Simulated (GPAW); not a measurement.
Ga2O3 (C2/m), treated twice.

It takes space group C2/m (No. 12, monoclinic). The conventional cell has a = 12.214 Å, b = 3.037 Å, c = 5.798 Å, α = 90.00°, β = 103.83°, γ = 90.00°. Ga has 4 O at 1.83 to 1.86 Å nearest. Nearest to Ga lie 6 O at 1.94 to 2.07 Å. O has 3 Ga at 1.83 to 1.94 Å nearest. Nearest to O lie 4 Ga at 1.86 to 2.07 Å. Nearest to O lie 3 Ga at 1.83 to 1.94 Å. Farther neighbours and most contacts between anions are not listed.

```xyz
10
Lattice="6.1070 -1.5185 0.0000 6.1070 1.5185 0.0000 -1.3860 0.0000 5.6300" Properties=species:S:1:pos:R:3 pbc="T T T"
Ga    0.0041    0.0000    4.4736
Ga   10.8240    0.0000    1.1564
Ga    7.6096    0.0000    1.7679
Ga    3.2184    0.0000    3.8621
O     1.8570    0.0000    0.6182
O     8.9710    0.0000    5.0118
O     1.3361    0.0000    3.1708
O     9.4919    0.0000    2.4592
O     5.7013    0.0000    1.4447
O     5.1267    0.0000    4.1853
```

The cell and positions come from the Crystallography Open Database and are kept as given unless a step says otherwise.

The first (GPAW, one-shot HSE06 on PBE, PAW, 4×4×4 mesh, static) moved the gap on the mesh from 2.43 eV to 4.17 eV.

Q: What gap does the second give (GPAW, one-shot PBE0 on PBE, PAW, 4×4×4 mesh, static)?

4.89 eV, that is +0.73 eV from the first. A hybrid holds a fixed share of exchange, and no screening is computed.

Measured cost of this study's runs, whether or not they are used above (GPAW, Ga2O3, 10 atoms, cutoff 600 eV), all on 4 MPI ranks of Intel Xeon Platinum 8259CL at 2.50GHz (Skylake/Cascade Lake), shared host:

| run | level | k-mesh | wall time |
| --- | --- | --- | --- |
| SCF | PBE | 8×8×4 | 2.6 min |
| hybrid levels | HSE06 on PBE | 4×4×4 | 19 s |
| hybrid levels | PBE0 on PBE | 4×4×4 | 19 s |

Each time is that of one step. Some steps read the files of earlier runs, which need not all be listed here.

[Paths, hosts, dates, memory and timing lines, banners, echoed tables and standing remarks are left out of the program output.]

[Logs are printed without paths, hosts, clocks, repeated set-up lines and the standing remarks that a program may print on its own settings, such as how far it seeks lower states.]

[Runs of the session that timed out or met a known fault of the program may be left out.]

[Hosts, paths, dates, database ids (printed as entryN), source tags and the programs' standing remarks are cut or masked in the printed files.]
